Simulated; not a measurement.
# ThGeO4 (I4_1/amd): the host for defect calculations

Aim: the runs on the perfect crystal ThGeO4 (I4_1/amd) that a defect calculation needs first.

Calculated with an electronic-structure code; plane-wave PAW DFT, PBEsol; relaxation of the defect-free supercell from random displacements, a test of the host's stability; PAW set soft_1.

**1. Starting point**

The cell holds 48 atoms: 8 Th, 8 Ge and 32 O. Its edges and angles: a = 9.749 Å, b = 9.749 Å, c = 10.236 Å, α = 58.3°, β = 58.3°, γ = 63.3°.

**2. Defect free supercell relaxed from displaced atoms**

The input displaces the atoms at random before the relaxation, so that it can leave a symmetric saddle if there is one.

Contents of pristine.rattled/input.yaml:

```yaml
crystal:
  lattice:
    - [0.0, 7.2380039632, 6.530842765]
    - [7.2380039632, 0.0, 6.530842765]
    - [7.2380039632, 7.2380039632, 0.0]
  atoms:
    - { symbol: Th, position: [0.0, 0.0, 0.5] }
    - { symbol: Th, position: [0.25, 0.25, 0.75] }
    - { symbol: Th, position: [0.5, 0.5, 0.0] }
    - { symbol: Th, position: [0.75, 0.75, 0.25] }
    - { symbol: Th, position: [0.125, 0.625, 0.375] }
    - { symbol: Th, position: [0.375, 0.875, 0.625] }
    - { symbol: Th, position: [0.625, 0.125, 0.875] }
    - { symbol: Th, position: [0.875, 0.375, 0.125] }
    - { symbol: Ge, position: [0.125, 0.625, 0.875] }
    - { symbol: Ge, position: [0.375, 0.875, 0.125] }
    - { symbol: Ge, position: [0.625, 0.125, 0.375] }
    - { symbol: Ge, position: [0.875, 0.375, 0.625] }
    - { symbol: Ge, position: [0.0, 0.0, 0.0] }
    - { symbol: Ge, position: [0.25, 0.25, 0.25] }
    - { symbol: Ge, position: [0.5, 0.5, 0.5] }
    - { symbol: Ge, position: [0.75, 0.75, 0.75] }
    - { symbol: O, position: [0.0018028487, 0.819163281, 0.180836719] }
    - { symbol: O, position: [0.2518028487, 0.069163281, 0.430836719] }
    - { symbol: O, position: [0.5018028487, 0.319163281, 0.680836719] }
    - { symbol: O, position: [0.7518028487, 0.569163281, 0.930836719] }
    - { symbol: O, position: [0.1268028487, 0.444163281, 0.8731971513] }
    - { symbol: O, position: [0.3768028487, 0.694163281, 0.1231971513] }
    - { symbol: O, position: [0.6268028487, 0.944163281, 0.3731971513] }
    - { symbol: O, position: [0.8768028487, 0.194163281, 0.6231971513] }
    - { symbol: O, position: [0.194163281, 0.8768028487, 0.305836719] }
    - { symbol: O, position: [0.444163281, 0.1268028487, 0.555836719] }
    - { symbol: O, position: [0.694163281, 0.3768028487, 0.805836719] }
    - { symbol: O, position: [0.944163281, 0.6268028487, 0.055836719] }
    - { symbol: O, position: [0.069163281, 0.2518028487, 0.2481971513] }
    - { symbol: O, position: [0.319163281, 0.5018028487, 0.4981971513] }
    - { symbol: O, position: [0.569163281, 0.7518028487, 0.7481971513] }
    - { symbol: O, position: [0.819163281, 0.0018028487, 0.9981971513] }
    - { symbol: O, position: [0.2481971513, 0.430836719, 0.2518028487] }
    - { symbol: O, position: [0.4981971513, 0.680836719, 0.5018028487] }
    - { symbol: O, position: [0.7481971513, 0.930836719, 0.7518028487] }
    - { symbol: O, position: [0.9981971513, 0.180836719, 0.0018028487] }
    - { symbol: O, position: [0.1231971513, 0.805836719, 0.694163281] }
    - { symbol: O, position: [0.3731971513, 0.055836719, 0.944163281] }
    - { symbol: O, position: [0.6231971513, 0.305836719, 0.194163281] }
    - { symbol: O, position: [0.8731971513, 0.555836719, 0.444163281] }
    - { symbol: O, position: [0.055836719, 0.3731971513, 0.6268028487] }
    - { symbol: O, position: [0.305836719, 0.6231971513, 0.8768028487] }
    - { symbol: O, position: [0.555836719, 0.8731971513, 0.1268028487] }
    - { symbol: O, position: [0.805836719, 0.1231971513, 0.3768028487] }
    - { symbol: O, position: [0.180836719, 0.9981971513, 0.819163281] }
    - { symbol: O, position: [0.430836719, 0.2481971513, 0.069163281] }
    - { symbol: O, position: [0.680836719, 0.4981971513, 0.319163281] }
    - { symbol: O, position: [0.930836719, 0.7481971513, 0.569163281] }
basis:
  ecutwfc: 420
  xc_grid: 2
hamiltonian:
  xc: pbesol
  pseudopotentials: { kind: paw, paw: { folder: soft_1 }, xc_functional: pbe }
kpoints:
  mp_grid: { grid: [1, 1, 1] }
scf:
  occupations: { method: fermi_dirac, width: 0.01 }
  max_iter: 100
  lower_state_search: "off"
output:
  forces: true
relax:
  f_tol: 0.015
  max_steps: 120
  random_displacement: { amplitude: 0.06, seed: 9312 }
checkpoint:
  write: "../pristine.rattled.run"
  compress: false
  write_wavefunctions: false
  write_every: 100000
```

The run is started by

```console
$ dft run input.yaml --threads 8 --pin off --max-ram 15073MiB --backend cpu --events-out ev --progress --plain --runs-dir out
```

Numbers of over 12 decimals in the logs are rounded to 6 here.

The program printed:

```text
[... repeated set-up lines and file paths are left out, and long positions are rounded to six places ...]
Engine: dft, x86_64-unknown-linux-gnu
Pseudopotentials: kind: paw
Pseudopotential: Th, paw, valence charge 12, recommended cutoff 420 eV (normal), soft_1/Th.paw
Pseudopotential: Ge, paw, valence charge 14, recommended cutoff 420 eV (normal), soft_1/Ge.paw
Pseudopotential: O, paw, valence charge 6, recommended cutoff 420 eV (normal), soft_1/O.paw
Functional definition: PBEsol
  exchange = pbesol_x
  correlation = pbesol_c
Crystal: 48 atoms, lattice volume = 684.285 Å³
Basis set: ecut = 420 eV, 13357 PW (Γ), exchange–correlation on 144×144×144 points (8 copies of the dense FFT grid, shifted against one another)
Bands: 248, of which v1, the nominal top of the filled ones, is band 200 counted from 1 (199 counted from 0)
Symmetry: 1 space group operations
k-points: 1
Non-local potential: Th, projectors of the file, l = 0: 3, l = 1: 2, l = 2: 2, l = 3: 3
Non-local potential: Ge, projectors of the file, l = 0: 2, l = 1: 2, l = 2: 3, l = 3: 1
Non-local potential: O, projectors of the file, l = 0: 2, l = 1: 2, l = 2: 1
PAW form: soft (Blöchl's): semilocal exchange-correlation on the pseudo side does not see the compensation charge
PAW frozen core: Th, regenerated for the run's functional, and the local potential with it (the file was generated under x = pbe(κ = 0.804, μ = 0.219515), c = pbe(β = 0.066725))
PAW frozen core: Ge, regenerated for the run's functional, and the local potential with it (the file was generated under x = pbe(κ = 0.804, μ = 0.219515), c = pbe(β = 0.066725))
PAW frozen core: O, regenerated for the run's functional, and the local potential with it (the file was generated under x = pbe(κ = 0.804, μ = 0.219515), c = pbe(β = 0.066725))
PAW one-centre angular grid: Th, 590 points (default); XC on 64 Gauss nodes
PAW one-centre angular grid: Ge, 590 points (default); XC on 64 Gauss nodes
PAW one-centre angular grid: O, 110 points (default); XC on 64 Gauss nodes
Initial density: superposition of atomic densities (chi_scale 0.1, normalization cell, long waves kept (reshape's long-wave potential 0.02 eV rms))
Initial wavefunctions: pseudopotential atomic-orbital guess
Functional: x = pbesol(κ = 0.804, μ = 0.123457), c = pbesol(β = 0.046)
SCF iter   1: F=—  HF=-156531.010600 eV  |F-HF|=—  |Δ(HF+E_count)|=         —  Δρ=6.57e-2  dr2=3.96e1  ethr=3.10e-3  ⟨swp⟩=6.0  Hψ=984  notcnv=0
preconditioner: auto → Resta (q_TF=auto, 2.495 Å⁻¹)  ε∞=4.5  [insulator: Δε(μ)=3.760 eV  Ē_g=14.939 eV  σ=0.010 eV  W_gap=1.00  n_scr=172 (ndim 8)  ℏωp=27.8 eV  f_vac=0.000  D(μ)=0.00/eV (n_scr^D=0)  ε∞_Penn≈4.5]
SCF iter   2: F=—  HF=-156522.826387 eV  |F-HF|=—  |Δ(HF+E_count)|=    8.18e0  Δρ=3.44e-2  dr2=9.45e0  ethr=3.10e-3  ⟨swp⟩=4.0  Hψ=392  notcnv=0  defer=44
SCF iter   3: F=—  HF=-156520.760381 eV  |F-HF|=—  |Δ(HF+E_count)|=    2.07e0  Δρ=8.11e-3  dr2=5.47e-1  ethr=2.36e-3  ⟨swp⟩=5.0  Hψ=601  notcnv=0  defer=44
SCF iter   4: F=—  HF=-156520.802487 eV  |F-HF|=—  |Δ(HF+E_count)|=   4.21e-2  Δρ=7.11e-3  dr2=2.91e-1  ethr=1.37e-4  ⟨swp⟩=6.0  Hψ=369  notcnv=0  defer=44
SCF iter   5: F=—  HF=-156520.759575 eV  |F-HF|=—  |Δ(HF+E_count)|=   4.29e-2  Δρ=1.55e-3  dr2=1.51e-2  ethr=7.28e-5  ⟨swp⟩=5.0  Hψ=362  notcnv=0  defer=44
SCF iter   6: F=—  HF=-156520.770119 eV  |F-HF|=—  |Δ(HF+E_count)|=   1.05e-2  Δρ=5.22e-4  dr2=1.71e-3  ethr=3.77e-6  ⟨swp⟩=3.0  Hψ=483  notcnv=0  defer=44
SCF iter   7: F=—  HF=-156520.771390 eV  |F-HF|=—  |Δ(HF+E_count)|=   1.27e-3  Δρ=2.37e-4  dr2=3.70e-4  ethr=4.29e-7  ⟨swp⟩=2.0  Hψ=396  notcnv=0  defer=44
SCF iter   8: F=—  HF=-156520.771478 eV  |F-HF|=—  |Δ(HF+E_count)|=   8.86e-5  Δρ=5.38e-5  dr2=1.94e-5  ethr=9.26e-8  ⟨swp⟩=2.0  Hψ=338  notcnv=0  defer=44
SCF iter   9: F=—  HF=-156520.771495 eV  |F-HF|=—  |Δ(HF+E_count)|=   1.70e-5  Δρ=3.18e-5  dr2=6.32e-6  ethr=1.41e-9  ⟨swp⟩=5.0  Hψ=878  notcnv=0
SCF iter  10: F=-156520.771496 eV  HF=-156520.771496 eV  |F-HF|=4.43e-7  |Δ(HF+E_count)|=   5.09e-7  Δρ=1.04e-5  dr2=6.76e-7  ethr=1.41e-9  ⟨swp⟩=4.0  Hψ=740  notcnv=0
SCF 1 converged in 10 iterations: F = -156520.771496 eV  dr2 = 6.76e-7
  greatest PAW one-centre occupation: 0.999 electrons in one spin orbital (limit 2), on the Ge atom at site 15 (counted from 0), in its partial waves of l = 2
relax step   1: F+E_penalty+E_count = -156520.77149603 eV  Δ(F+E_penalty+E_count) = +0.000e0 eV  max|allowed force component| = 3.592e0 eV/Å  Δτ_max = 0.0000 Å  (10 SCF iters, dr2 threshold 5.63e-6 eV, accepted)
[... the SCF cycles and remarks between the steps are left out from here to the last step ...]
relax step   2: F+E_penalty+E_count = -156521.07352908 eV  Δ(F+E_penalty+E_count) = -3.020e-1 eV  max|allowed force component| = 3.217e0 eV/Å  Δτ_max = 0.1996 Å  (7 SCF iters, dr2 threshold 1.00e-4 eV, accepted)
relax step   3: F+E_penalty+E_count = -156522.39267559 eV  Δ(F+E_penalty+E_count) = -1.319e0 eV  max|allowed force component| = 7.529e-2 eV/Å  Δτ_max = 0.1390 Å  (7 SCF iters, dr2 threshold 1.00e-4 eV, accepted)
relax step   4: F+E_penalty+E_count = -156522.39684132 eV  Δ(F+E_penalty+E_count) = -4.166e-3 eV  max|allowed force component| = 2.153e-3 eV/Å  Δτ_max = 0.0189 Å  (7 SCF iters, dr2 threshold 3.54e-7 eV, accepted)
iter 1 solved again at ethr=1.75e-11 eV; its pass at ethr=3.10e-3 eV (dr2=7.02e-8 eV) is discarded
SCF iter   1: F=—  HF=-156522.396874 eV  |F-HF|=—  |Δ(HF+E_count)|=         —  Δρ=3.23e-6  dr2=6.95e-8  ethr=1.75e-11  ⟨swp⟩=1.0  Hψ=580  notcnv=0  defer=41
SCF iter   2: F=-156522.396841 eV  HF=-156522.396841 eV  |F-HF|=1.74e-8  |Δ(HF+E_count)|=   3.29e-5  Δρ=1.63e-6  dr2=2.24e-8  ethr=1.74e-11  ⟨swp⟩=4.0  Hψ=739  notcnv=0
SCF 5 converged in 2 iterations: F = -156522.396841 eV  dr2 = 2.24e-8
relax step   5: F+E_penalty+E_count = -156522.39684134 eV  Δ(F+E_penalty+E_count) = -2.125e-8 eV  max|allowed force component| = 2.141e-3 eV/Å  Δτ_max = 0.0000 Å  (2 SCF iters, accepted)
SCF converged after 2 iterations
Free energy (F): -156522.396841 eV
Harris-Foulkes:  -156522.396841 eV  (|F-HF|=1.74e-8)
Internal energy: -156522.396841 eV  (E = F + TS)
E sigma→0 (E₀):  -156522.396841 eV
Fermi energy:    9.635076 eV
--- Per-component energies (eV) ---
  E_band       = -1572.864107
  E_kinetic    = 7926.137136
  E_local      = -34655.942138  (includes V_loc(G=0)·N_el)
  E_nonlocal   = 4705.464455
  E_hartree    = 14758.300533
  E_xc         = -7576.753012
  E_vxc        = -4852.280726  (∫ρ·V_xc dr)
  E_paw        = -114246.364215  (= ΣΔE_a)
  E_vpaw       = -4212.867096  (= ΣTr[D̂ρ^β])
  E_aug_tail   = 0.024469  (compensation charges beyond the density's cutoff)
  E_ewald      = -27442.833639
  E_core_change = 9.569570  (= ΣΔE_core)
  E_smearing   = -0.000000  (= −TS)
  E_closure    = -0.000000  (closes the sum)
  Σ components = -156522.396841   (vs F -156522.396841, Δ=0.00e0)
--- Forces (eV/Å), atoms counted from 1 ---
  atom   1  Th     0.00080703    -0.00150531     0.00026775
  atom   2  Th    -0.00114948     0.00066834     0.00015896
  atom   3  Th     0.00100846    -0.00146420     0.00044394
  atom   4  Th    -0.00042056     0.00060791    -0.00001248
  atom   5  Th     0.00016426     0.00142161    -0.00027234
  atom   6  Th    -0.00054968    -0.00214165    -0.00036259
  atom   7  Th     0.00090732     0.00143244    -0.00022642
  atom   8  Th    -0.00069641    -0.00035211     0.00020325
  atom   9  Ge    -0.00055698     0.00036508    -0.00059764
  atom  10  Ge     0.00082658     0.00063940     0.00055169
  atom  11  Ge     0.00075036    -0.00018297     0.00010117
  atom  12  Ge     0.00205244     0.00091770    -0.00030348
  atom  13  Ge    -0.00024783     0.00019103     0.00020878
  atom  14  Ge    -0.00030432    -0.00021610    -0.00028028
  atom  15  Ge    -0.00132200     0.00012153     0.00013059
  atom  16  Ge    -0.00012816    -0.00198651     0.00031582
  atom  17  O     -0.00058684    -0.00130915     0.00004440
  atom  18  O      0.00068728    -0.00076268    -0.00043722
  atom  19  O     -0.00043903    -0.00139218     0.00008058
  atom  20  O      0.00031223    -0.00026654     0.00158618
  atom  21  O      0.00140773     0.00125047     0.00125209
  atom  22  O      0.00081153     0.00044043     0.00094597
  atom  23  O      0.00053028    -0.00109942     0.00063352
  atom  24  O      0.00000338    -0.00016442     0.00105752
  atom  25  O      0.00001649     0.00019923    -0.00016702
  atom  26  O     -0.00077182     0.00024791     0.00024669
  atom  27  O     -0.00050824     0.00037041     0.00054808
  atom  28  O      0.00003390     0.00099673     0.00100394
  atom  29  O     -0.00020787     0.00066455     0.00030441
  atom  30  O     -0.00116199     0.00099222     0.00038876
  atom  31  O     -0.00045078     0.00119117     0.00057166
  atom  32  O      0.00038831     0.00032755    -0.00042054
  atom  33  O     -0.00170250    -0.00016087    -0.00017190
  atom  34  O     -0.00146847     0.00044059    -0.00111134
  atom  35  O     -0.00083307    -0.00071395    -0.00114971
  atom  36  O     -0.00047337     0.00082129    -0.00045401
  atom  37  O     -0.00081720     0.00101588    -0.00126274
  atom  38  O     -0.00002159     0.00108367     0.00009623
  atom  39  O     -0.00006274     0.00124038     0.00033226
  atom  40  O     -0.00030615     0.00146378    -0.00091755
  atom  41  O      0.00020698    -0.00045938     0.00018326
  atom  42  O     -0.00008100    -0.00090260    -0.00059834
  atom  43  O      0.00069806    -0.00108086     0.00006079
  atom  44  O     -0.00009461    -0.00095185    -0.00129092
  atom  45  O      0.00153757    -0.00060761    -0.00178222
  atom  46  O      0.00071831     0.00009503     0.00052736
  atom  47  O      0.00069953     0.00004631     0.00003318
  atom  48  O      0.00082211    -0.00157671    -0.00046463
  max |Σ_I F_I| component: 4.44e-5 eV/Å
--- Relaxed structure (5 steps of the walk, 5 accepted, 0 SCFs on fresh bases) ---
  F+E_penalty+E_count = -156522.39684134 eV   max|allowed force component| = 2.141e-3 eV/Å
  atoms:
    - { symbol: Th, position: [0.000795, -0.001145, 0.500118] }
    - { symbol: Th, position: [0.250596, 0.249048, 0.750091] }
    - { symbol: Th, position: [0.500761, 0.498844, 0.000125] }
    - { symbol: Th, position: [0.750610, 0.749032, 0.250080] }
    - { symbol: Th, position: [0.125665, 0.623971, 0.375034] }
    - { symbol: Th, position: [0.375729, 0.873939, 0.625200] }
    - { symbol: Th, position: [0.625674, 0.123960, 0.875023] }
    - { symbol: Th, position: [0.875682, 0.373934, 0.125201] }
    - { symbol: Ge, position: [0.125682, 0.623961, 0.875159] }
    - { symbol: Ge, position: [0.375682, 0.873945, 0.125012] }
    - { symbol: Ge, position: [0.625720, 0.123920, 0.375179] }
    - { symbol: Ge, position: [0.875676, 0.373957, 0.625005] }
    - { symbol: Ge, position: [0.000632, -0.000978, 8.915822508471667e-5] }
    - { symbol: Ge, position: [0.250751, 0.248883, 0.250130] }
    - { symbol: Ge, position: [0.500591, 0.499050, 0.500121] }
    - { symbol: Ge, position: [0.750773, 0.748850, 0.750164] }
    - { symbol: O, position: [0.002448, 0.818275, 0.180862] }
    - { symbol: O, position: [0.252606, 0.068112, 0.430871] }
    - { symbol: O, position: [0.502429, 0.318287, 0.680879] }
    - { symbol: O, position: [0.752522, 0.568091, 0.930936] }
    - { symbol: O, position: [0.127453, 0.443240, 0.873298] }
    - { symbol: O, position: [0.377479, 0.693179, 0.123222] }
    - { symbol: O, position: [0.627563, 0.943142, 0.373377] }
    - { symbol: O, position: [0.877487, 0.193184, 0.623220] }
    - { symbol: O, position: [0.194934, 0.875792, 0.305779] }
    - { symbol: O, position: [0.444937, 0.125795, 0.555913] }
    - { symbol: O, position: [0.694921, 0.375788, 0.805779] }
    - { symbol: O, position: [0.944896, 0.625782, 0.055904] }
    - { symbol: O, position: [0.069978, 0.250737, 0.248305] }
    - { symbol: O, position: [0.319820, 0.500887, 0.498304] }
    - { symbol: O, position: [0.569999, 0.750727, 0.748313] }
    - { symbol: O, position: [0.819895, 0.000826, 0.998240] }
    - { symbol: O, position: [0.248908, 0.429651, 0.251955] }
    - { symbol: O, position: [0.498800, 0.679813, 0.501911] }
    - { symbol: O, position: [0.748956, 0.929625, 0.751956] }
    - { symbol: O, position: [0.998785, 0.179804, 0.001895] }
    - { symbol: O, position: [0.123876, 0.804750, 0.694420] }
    - { symbol: O, position: [0.373846, 0.054727, 0.944271] }
    - { symbol: O, position: [0.623866, 0.304661, 0.194413] }
    - { symbol: O, position: [0.873839, 0.554749, 0.444269] }
    - { symbol: O, position: [0.056437, 0.372102, 0.626851] }
    - { symbol: O, position: [0.306462, 0.622090, 0.876991] }
    - { symbol: O, position: [0.556449, 0.872094, 0.126851] }
    - { symbol: O, position: [0.806491, 0.122104, 0.376982] }
    - { symbol: O, position: [0.181439, 0.997165, 0.819365] }
    - { symbol: O, position: [0.431495, 0.247049, 0.069357] }
    - { symbol: O, position: [0.681363, 0.497169, 0.319375] }
    - { symbol: O, position: [0.931564, 0.746997, 0.569428] }
```

The job ended after 7.1 s (8 threads of Intel Xeon 6975P-C (Granite Rapids), shared host; peak memory 1 GiB; 42 s of CPU time).

Step by step:

```
step  energy less that of the first step (eV)  largest force component (eV/Å)
   1                                   0.0000                          3.5917
   2                                  -0.3020                          3.2174
   3                                  -1.6212                          0.0753
   4                                  -1.6253                          0.0022
   5                                  -1.6253                          0.0021
```

The relaxation ends 34 meV an atom lower than the displaced start, with a largest force component of 0.0021 eV/Å.

**3. Results**

* symmetric supercell less the displaced and relaxed one: 0.000 eV

In words: The energy fell by 1.625 eV from the randomly displaced start; the atoms end within 0.005 Å of the sites as typed, once the mean shift is taken out. The displaced cell ends within 0.01 eV of the symmetric one, so no lower structure shows in this supercell. All at zero temperature.

[Logs are printed without paths, hosts, clocks, repeated set-up lines and the standing remarks that a program may print on its own settings, such as how far it seeks lower states.]

[Hosts, paths, dates, database ids (printed as entryN), source tags and the programs' standing remarks are cut or masked in the printed files.]

[Runs of the host that timed out are not shown.]

[For some hosts the program warned that the k-mesh of the response run may be too coarse for force constants and the static dielectric constant; such warnings are not always shown.]
